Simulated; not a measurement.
System: GdCuSb2, space group P4/nmm.

```cif
data_structure
_symmetry_space_group_name_H-M 'P 1'
_symmetry_Int_Tables_number 1
_cell_length_a 4.3035
_cell_length_b 4.3035
_cell_length_c 9.9983
_cell_angle_alpha 90.000
_cell_angle_beta 90.000
_cell_angle_gamma 90.000
_cell_volume 185.17
loop_
_atom_site_label
_atom_site_type_symbol
_atom_site_fract_x
_atom_site_fract_y
_atom_site_fract_z
_atom_site_occupancy
Gd1 Gd 0.00000 0.50000 0.75268 1
Gd2 Gd 0.50000 0.00000 0.24732 1
Cu3 Cu 0.00000 0.00000 0.50000 1
Cu4 Cu 0.50000 0.50000 0.50000 1
Sb5 Sb 0.00000 0.50000 0.34541 1
Sb6 Sb 0.50000 0.00000 0.65459 1
Sb7 Sb 0.00000 0.00000 0.00000 1
Sb8 Sb 0.50000 0.50000 0.00000 1
```

Level of theory: PBE with U = 6 eV on Gd f; plane-wave spin-polarised DFT, collinear, default PAW files, self-consistent single point. Run with cutoff 420 eV, 10×10×6 k-mesh, Fermi-Dirac occupations, smearing width 0.15 eV, initial order ferro ++, supercell matrix ([1, 0, 0], [0, 1, 0], [0, 0, 1]), starting moments 7 7 0 0 0 0 0 0 μB. The run is spin-polarised. Functional: PBE with U = 6 eV on Gd f. The cell is a computed entry of a database, at its computed volume; whether it is the phase that this substance takes at low temperature was not checked, so the results belong to this structure alone. The 4f shell is half filled, so it carries no orbital moment to first order.

Predict the site moment.

By Hund's rule a half-filled 4f shell holds seven parallel spins, so Gd carries about 7 μB. The site moments add up to 13.99 μB, near the cell's 14.07 μB; the rest lies between the atoms. Symmetry leaves 4 kinds of site among the 8 atoms, and equivalent atoms carry values of equal size. Of the site moment by atom, the largest in size is 7.09 μB, on Gd1.

Site moment by atom:

| atom | site moment (μB) |
| --- | --- |
| Gd1 | 7.09 |
| Gd2 | 7.09 |
| Cu3 | -0.02 |
| Cu4 | -0.02 |
| Sb5 | -0.03 |
| Sb6 | -0.03 |
| Sb7 | -0.04 |
| Sb8 | -0.04 |

Run time: 73 s on 4 threads of Arm Neoverse V2, shared host (SCF, PBE+U, spin-polarised, GdCuSb2, 8 atoms, k-mesh 10×10×6, cutoff 420 eV).

[Logs and program files are shortened in this print: banners, set-up blocks, solver, clock and traceback lines can be left out without a mark of their own.]

[Logs are printed without paths, hosts, clocks, repeated set-up lines and the standing remarks that a program may print on its own settings, such as how far it seeks lower states.]

[Hosts, paths, dates, database ids (printed as entryN), source tags and the programs' standing remarks are cut or masked in the printed files.]

[Where a cell is said to come from a database of computed structures, the database is the Materials Project.]
